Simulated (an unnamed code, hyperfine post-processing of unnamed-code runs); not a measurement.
# A contact shift by hand: 31P in Na3FeP2O8

A spin-polarised calculation (DFT, PBEsol+U, plane-wave PAW, default files (PAW set soft_2), collinear spin, scalar-relativistic; the unnamed code) with all Fe moments parallel (S = 2.5 each) puts a spin density ρ↑ − ρ↓ of 0.3268 e/Å³, counted along the moments, at one P nucleus (3 Fe through links of 129° (1), 143° (1) and 152° (1)). Take g = 2, spin-only moments and Θ = 0 K (a pure Curie law); γ/2π of 31P is 17.2515 MHz/T.

**Task.** Find the contact field, the hyperfine constant and the contact shift at 340 K and 250 K, supposing that the crystal is a paramagnet with these local moments at both.

1. A spin density ρ_s carries a moment density μB ρ_s, and the contact field is B_c = (2μ₀/3) μB ρ_s. For 1 e/Å³ that is 7.769 T, so B_c = 2.539 T.

2. With H = A S·I summed over the ions, A = γB_c/(2πS) = 17.2515 × 2.539 / 2.5 = 17.5 MHz.

3. In a field B0 the paramagnet reaches only a fraction of saturation, M/M_sat = g μB (S + 1) B0 / [3 k_B (T − Θ)]. At 340 K this is 4.6098e-03 per tesla, or 5.39 % at 11.7 T.

4. The shift is that fraction of B_c over B0, so B0 drops out: δ = 2.539 × 4.6098e-03 × 10⁶ = 11700 ppm at 340 K.

5. At 250 K it scales by (340 − Θ)/(250 − Θ) = 1.360, to 15900 ppm.

6. The sign says that the spin at the nucleus is parallel to the Fe moments, as where half-filled orbitals delocalise onto the site. Over this level and the 2 others of the session's ladder with the same moment and an open gap (any hybrids aside), the field runs from 2.44 to 2.65 T. Orbital and pseudocontact parts are not included.

Run time: 9.3 s on 8 threads of AMD EPYC 9R45 (Zen 5), shared host (unnamed code, SCF and fields at the nuclei, PBEsol+U, spin-polarised, Na3FeP2O8, 28 atoms, k-mesh 5×5×2, cutoff 420 eV).

[Hosts, paths, dates, database ids (printed as entryN), source tags and the programs' standing remarks are cut or masked in the printed files.]
